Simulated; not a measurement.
**Charge state 0 of V_S in MgS (F-43m)**

One charge state (0) of a vacancy in MgS (F-43m), run in a cell of 32 host atoms with 1 S taken out.

Main program and level: unnamed code; plane-wave PAW DFT, LDA and HSE06; relaxation and single points of a defect supercell.

This is a report of a sequence of runs, with most program output left out.

In doubt: a hybrid run on one k-point (step 8), which bears on gaps, levels and energies.

## Step 1: Set-up

The cell holds 31 atoms: 16 Mg and 15 S. Its edges and angles: a = 9.687 Å, b = 9.687 Å, c = 9.687 Å, α = 109.5°, β = 109.5°, γ = 109.5°. It derives from MgS (space group F-43m). Nearest the centre at fractional (0.500, 0.500, 0.250): Mg7 at 2.42 Å, Mg16 at 2.42 Å, Mg11 at 2.42 Å, Mg10 at 2.42 Å, S29 at 3.95 Å, S28 at 3.95 Å, S30 at 3.95 Å, S31 at 3.95 Å.

The host's dielectric constants go in as inputs: 4.14 for the electrons alone, 6.69 with the ions, from a response run on this crystal (DFPT, PBEsol) at that run's own cell.

The cell's shortest repeat is 9.7 Å.

## Step 2: The atoms on their starting sites, LDA

A self-consistent run at fixed geometry supplies the density and the potential.

File q0.ideal/input.yaml:

```yaml
crystal:
  lattice:
    - [-5.59293893, 5.59293893, -5.59293893]
    - [5.59293893, 5.59293893, 5.59293893]
    - [5.59293893, -5.59293893, -5.59293893]
  atoms:
    - { symbol: Mg, position: [0.0, 0.0, 0.0] }
    - { symbol: Mg, position: [0.0, 0.25, 0.75] }
    - { symbol: Mg, position: [0.0, 0.5, 0.5] }
    - { symbol: Mg, position: [0.0, 0.75, 0.25] }
    - { symbol: Mg, position: [0.25, 0.0, 0.75] }
    - { symbol: Mg, position: [0.25, 0.25, 0.5] }
    - { symbol: Mg, position: [0.25, 0.5, 0.25] }
    - { symbol: Mg, position: [0.25, 0.75, 0.0] }
[... 20 atom lines left out ...]
    - { symbol: S, position: [0.75, 0.0, 0.5] }
    - { symbol: S, position: [0.75, 0.25, 0.25] }
    - { symbol: S, position: [0.75, 0.5, 0.0] }
    - { symbol: S, position: [0.75, 0.75, 0.75] }
  supercell: [1, 1, 1]
  defects: [{ vacancy: 26 }]
basis:
  ecutwfc: 420
  xc_grid: 2
hamiltonian:
  xc: lda
kpoints:
  mp_grid: { grid: [1, 1, 1] }
scf:
  occupations: { method: fermi_dirac, width: 0.01 }
  max_iter: 100
output:
  forces: true
  charged_corrections:
    epsilon: 4.14
    static_epsilon: 6.69
    defect_position: [0.5, 0.5, 0.25]
  eigenvalues: true
checkpoint:
  write: "../q0.ideal.run"
  compress: false
  write_wavefunctions: false
  write_every: 100000
```

On the command line:

```sh
dft run input.yaml --threads 4 --pin off --max-ram 9420MiB --backend cpu --events-out ev --progress --plain --runs-dir out
```

Wall time 2.1 s (4 threads of Arm Neoverse V2, shared host); peak memory 0.64 GiB.

## Step 3: Geometry

Random displacements of about 0.05 Å break the site symmetry at the start, so that the relaxation can reach a distorted minimum if there is one.

q0.relax/input.yaml, as its differences from q0.ideal/input.yaml of step 2:

```diff
@@ -48,3 +48,3 @@
 scf:
-  occupations: { method: fermi_dirac, width: 0.01 }
+  occupations: { method: fixed }
   max_iter: 100
@@ -56,7 +56,10 @@
     defect_position: [0.5, 0.5, 0.25]
-  eigenvalues: true
+relax:
+  f_tol: 0.02
+  max_steps: 60
+  random_displacement: { amplitude: 0.05, seed: 24 }
 checkpoint:
-  write: "../q0.ideal.run"
+  write: "../q0.relax.run"
   compress: false
-  write_wavefunctions: false
+  write_wavefunctions: true
   write_every: 100000
```

The job ended after 6.1 s (4 threads; peak memory 0.65 GiB).

Step by step:

```csv
step,energy less that of the first step (eV),largest force component (eV/Å)
1,0.0000,0.6816
2,-0.3588,0.2618
3,-0.4302,0.0568
4,-0.4319,0.0167
```

The atoms that moved most (Å, from the sites as typed, ahead of the random displacement, the mean shift of all atoms taken out):

```csv
atom,dx,dy,dz,length
Mg7,-0.107,0.106,-0.104,0.183
Mg10,0.107,0.105,0.105,0.183
Mg16,-0.107,-0.105,0.104,0.182
Mg11,0.104,-0.104,-0.104,0.180
S23,-0.039,0.040,0.000,0.056
S31,-0.039,-0.001,0.039,0.056
S21,0.040,0.038,0.000,0.056
S28,-0.039,-0.039,0.000,0.055
```

Final coordinates:

```xyz
31
Lattice="-5.5929 5.5929 -5.5929 5.5929 5.5929 5.5929 5.5929 -5.5929 -5.5929" Properties=species:S:1:pos:R:3 pbc="T T T"
Mg   -0.0109    0.0003    0.0161
Mg    5.5823   -2.8034   -2.7881
Mg    5.5815    0.0249   -0.0066
Mg    5.5819    2.8115    2.7806
Mg    2.7951   -2.8032   -5.5785
Mg    2.8168    0.0013   -2.8104
Mg    2.6938    2.9113   -0.1036
Mg    2.8173    5.6162    2.8039
Mg    0.0114    0.0237   -5.5769
Mg    0.1114    2.9102   -2.6908
Mg    0.1090    5.4976   -0.1033
Mg    5.6054    2.7893   -2.8112
Mg   -2.7760    2.8121   -5.5777
Mg   -2.7982    5.6167   -2.8124
Mg    2.8160    2.7897   -5.5997
Mg    2.6940    5.4968   -2.6919
S     1.4027   -1.3904   -1.3981
S     1.4014    1.4446    1.3608
S     6.9954   -1.3891   -1.3972
S     6.9959    1.3689    1.4355
S    -1.3534    1.4451   -1.3980
S     4.2387   -1.3901   -4.2329
S     4.1600    1.4468   -1.3978
S     4.1605    4.2034    1.3599
S     1.4035   -1.3892   -6.9915
S     1.4040    1.4452   -4.1552
S     1.4041    6.9605    1.3596
S    -1.4329    1.3676   -6.9910
S    -1.3540    4.2029   -4.1556
S    -1.3552    6.9604   -1.3976
S     4.1601    4.2019   -4.1548
```

The largest force component ends at 0.0167 eV/Å, within the tolerance of 0.02 eV/Å. The energy fell by 0.43 eV, counted from the randomly displaced start.

The atoms nearest to the centre after the run:

```csv
atom,distance (Å)
Mg10,2.231
Mg7,2.236
Mg11,2.244
Mg16,2.247
S21,3.890
S26,3.894
S18,3.896
S29,3.896
S23,3.896
S22,3.897
S31,3.902
S30,3.903
S24,3.904
S27,3.906
S20,3.908
S28,3.909
```

## Step 4: Single point

The energy is taken again at one point at (¼, ¼, ¼), on the same structure. This run also reports how far each state near the gap is spread.

The sampling is now one point at (¼, ¼, ¼).

File q0.quarter/input.yaml:

```yaml
crystal:
  checkpoint: "../q0.relax.run"
  host: checkpoint
basis:
  ecutwfc: 420
  xc_grid: 2
hamiltonian:
  xc: lda
kpoints:
  mp_grid: { grid: [1, 1, 1], shift: [0.25, 0.25, 0.25] }
scf:
  occupations: { method: fixed }
  max_iter: 100
output:
  forces: true
  charged_corrections:
    epsilon: 4.14
    static_epsilon: 6.69
    defect_position: [0.5, 0.5, 0.25]
  eigenvalues: true
  eigenstates: { localisation: true }
  populations: true
checkpoint:
  write: "../q0.quarter.run"
  compress: false
  write_wavefunctions: false
  write_every: 100000
```

Run time: 5.3 s. Hardware: 4 threads; peak memory 0.87 GiB.

Under LDA at one point at (¼, ¼, ¼) the largest force component on this structure is 0.13 eV/Å, so it isn't at rest in these settings.

States next to the filling edge at the first k-point, on the run's own zero (eigenstates.tsv). The participation number counts the atoms that a state is spread over, of 31; bands count from 0.

```csv
spin,band,energy (eV),occupation,participation,largest share on,share
both,119,2.846,2.00,18.1,S24,0.09
both,120,2.846,2.00,17.7,S30,0.09
both,121,2.847,2.00,17.8,S28,0.08
both,122,2.854,2.00,16.9,S17,0.14
both,123,2.854,2.00,16.9,S25,0.13
both,124,4.456,2.00,7.9,Mg7,0.17
both,125,7.088,0.00,12.9,Mg7,0.16
both,126,7.091,0.00,13.0,Mg10,0.16
both,127,7.094,0.00,13.6,Mg16,0.13
both,128,7.870,0.00,25.9,Mg13,0.06
both,129,7.871,0.00,26.9,Mg1,0.06
```

Under LDA at one point at (¼, ¼, ¼), the highest filled state is spread over 8 of 31 atoms, and the lowest empty one, 2.63 eV above it, is spread over 13 of 31 atoms.

Valence electrons by atom (Löwdin), nearest atoms first, with the excess over far atoms of the same element, which can also hold differences between inequivalent host sites (the log counts sites from 0):

```csv
atom,distance from the centre (Å),electrons,excess
Mg10,2.23,8.817,0.216
Mg7,2.24,8.817,0.216
Mg11,2.24,8.816,0.215
Mg16,2.25,8.817,0.215
S21,3.89,7.281,0.012
S26,3.89,7.281,0.012
S18,3.90,7.281,0.012
S29,3.90,7.281,0.011
```

## Step 5: Single point

Defect states can disperse in a cell of this size, so the energy is taken again at a 2×2×2 shifted mesh, on the relaxed structure.

The sampling is now a 2×2×2 shifted mesh.

File q0.mesh/input.yaml:

```yaml
crystal:
  checkpoint: "../q0.relax.run"
  host: checkpoint
basis:
  ecutwfc: 420
  xc_grid: 2
hamiltonian:
  xc: lda
kpoints:
  mp_grid: { grid: [2, 2, 2], shift: [0.5, 0.5, 0.5] }
scf:
  occupations: { method: fixed }
  max_iter: 100
output:
  forces: true
  charged_corrections:
    epsilon: 4.14
    static_epsilon: 6.69
    defect_position: [0.5, 0.5, 0.25]
  eigenvalues: true
checkpoint:
  write: "../q0.mesh.run"
  compress: false
  write_wavefunctions: false
  write_every: 100000
```

Run time: 15 s. Hardware: 4 threads; peak memory 2 GiB; 60 s of CPU time.

Under LDA at a 2×2×2 shifted mesh the largest force component on this structure is 0.12 eV/Å, so it isn't at rest in these settings. Filled and empty levels lie 2.14 eV apart.

## Step 6: Single point on the relaxed structure

The energy is taken again at a 2×2×2 Γ-centred mesh, on the same structure.

The sampling is now a 2×2×2 Γ-centred mesh.

q0.mesh0/input.yaml, as its differences from q0.mesh/input.yaml of step 5:

```diff
@@ -9,3 +9,3 @@
 kpoints:
-  mp_grid: { grid: [2, 2, 2], shift: [0.5, 0.5, 0.5] }
+  mp_grid: { grid: [2, 2, 2] }
 scf:
@@ -21,3 +21,3 @@
 checkpoint:
-  write: "../q0.mesh.run"
+  write: "../q0.mesh0.run"
   compress: false
```

Elapsed: 13 s, on 4 threads; peak memory 2.4 GiB.

Under LDA at a 2×2×2 Γ-centred mesh the largest force component on this structure is 0.12 eV/Å, so it isn't at rest in these settings. Filled and empty levels lie 2.08 eV apart.

## Step 7: Single point

The energy is taken again at a 3×3×3 Γ-centred mesh, on the same structure.

The sampling is now a 3×3×3 Γ-centred mesh.

q0.mesh3/input.yaml, as its differences from q0.mesh0/input.yaml of step 6:

```diff
@@ -9,3 +9,3 @@
 kpoints:
-  mp_grid: { grid: [2, 2, 2] }
+  mp_grid: { grid: [3, 3, 3] }
 scf:
@@ -21,3 +21,3 @@
 checkpoint:
-  write: "../q0.mesh0.run"
+  write: "../q0.mesh3.run"
   compress: false
```

It took 49 s on 4 threads; peak memory 2.6 GiB; 3.3 min of CPU time.

Under LDA at a 3×3×3 Γ-centred mesh the largest force component on this structure is 0.12 eV/Å, so it isn't at rest in these settings. Filled and empty levels lie 2.07 eV apart.

Against step 6 (now k-mesh 3×3×3), the free energy stays within 0.05 meV an atom and the gap on the k-mesh goes from 2.08 to 2.07 eV.

## Step 8: Single point, HSE06

Exact exchange opens the gap and lessens the self-interaction that spreads bound carriers; this run is a single point, since a relaxation would cost many times more. This run also reports how far each state near the gap is spread.

The sampling is now the zone centre alone.

File q0.hyb/input.yaml:

```yaml
crystal:
  checkpoint: "../q0.relax.run"
  host: checkpoint
basis:
  ecutwfc: 420
  xc_grid: 2
hamiltonian:
  xc: hse06
kpoints:
  mp_grid: { grid: [1, 1, 1] }
scf:
  occupations: { method: fixed }
  max_iter: 100
output:
  forces: true
  charged_corrections:
    epsilon: 4.14
    static_epsilon: 6.69
    defect_position: [0.5, 0.5, 0.25]
  eigenvalues: true
  eigenstates: { localisation: true }
  populations: true
checkpoint:
  write: "../q0.hyb.run"
  compress: false
  write_wavefunctions: false
  write_every: 100000
```

Run time: 25 s. Hardware: 4 threads; peak memory 1.1 GiB.

Under HSE06 at the zone centre alone the largest force component on this structure is 0.09 eV/Å.

Under HSE06 at the zone centre alone, the highest filled state is spread over 8 of 31 atoms, and the lowest empty one, 3.30 eV above it, is spread over 28 of 31 atoms.

From the caveats of place-levels on the HSE06 run of this state at the zone centre alone, each cut to its opening words:

- charge 0: its only k-point is the zone centre, where a defect's energies can be off by tenths of an eV or more
- charge 0: its alignment with the host at atomic sites is doubtful: the cell is too small to show whether the defect's potential has decayed: take a larger one

## Step 9: Results

* charge: 0
* total moment: none, the run has no spin polarisation
* energy gained in the first finished relaxation of this state as set up: 0.43 eV, from the randomly displaced start
* largest displacement from the ideal sites (LDA): 0.18 Å
* atoms nearest to the centre (LDA): Mg 2.23, Mg 2.24, Mg 2.24, Mg 2.25, S 3.89, S 3.89, S 3.90, S 3.90, S 3.90, S 3.90, S 3.90, S 3.90, S 3.90, S 3.91 Å
* highest filled state at the first k-point (LDA, one point at (¼, ¼, ¼)): spread over 8 of 31 atoms
* lowest empty state at the first k-point (LDA, one point at (¼, ¼, ¼)): 2.63 eV above it, spread over 13 of 31 atoms
* highest filled state at the first k-point (HSE06, zone centre alone): spread over 8 of 31 atoms
* lowest empty state at the first k-point (HSE06, zone centre alone): 3.30 eV above it, spread over 28 of 31 atoms

In words: At charge 0 the cell relaxes by 0.43 eV from its start (a figure that depends in part on that start) in its first finished relaxation; after the last one (LDA) atoms stand up to 0.18 Å from the ideal sites; at the first k-point (LDA, one point at (¼, ¼, ¼)) the highest filled state is spread over 8 of 31 atoms and the lowest empty one lies 2.63 eV above it. place-levels (HSE06) holds charge 0 at 0 μB, and puts (+1/0) at 1.96 eV above the valence top, with a gap of 4.75 eV. Counted from the ideal sites, the relaxation gains 0.18 eV. Under LDA, the energy fell by 0.432 eV from the randomly displaced start; against the sites as typed, Mg7 ends farthest off, by 0.18 Å, once the mean shift is taken out. Under LDA at one point at (¼, ¼, ¼) the largest force component on this structure is 0.13 eV/Å, so it isn't at rest in these settings. Under LDA at a 2×2×2 shifted mesh the largest force component on this structure is 0.12 eV/Å, so it isn't at rest in these settings. Under LDA at a 2×2×2 Γ-centred mesh the largest force component on this structure is 0.12 eV/Å, so it isn't at rest in these settings. Under LDA at a 3×3×3 Γ-centred mesh the largest force component on this structure is 0.12 eV/Å, so it isn't at rest in these settings. Keep in mind (LDA results): one k-point off the zone centre stands for the whole zone; LDA makes the gap too small and tends to spread out bound carriers; force components of up to 0.13 eV/Å remain in a run at the final settings.

[Logs are printed without paths, hosts, clocks, repeated set-up lines and the standing remarks that a program may print on its own settings, such as how far it seeks lower states.]

[Hosts, paths, dates, database ids (printed as entryN), source tags and the programs' standing remarks are cut or masked in the printed files.]

[A defect's name tells the site on which it was built; relaxed atoms can leave that site.]

[For some hosts the program warned that the k-mesh of the response run may be too coarse for force constants and the static dielectric constant; such warnings are not shown here.]
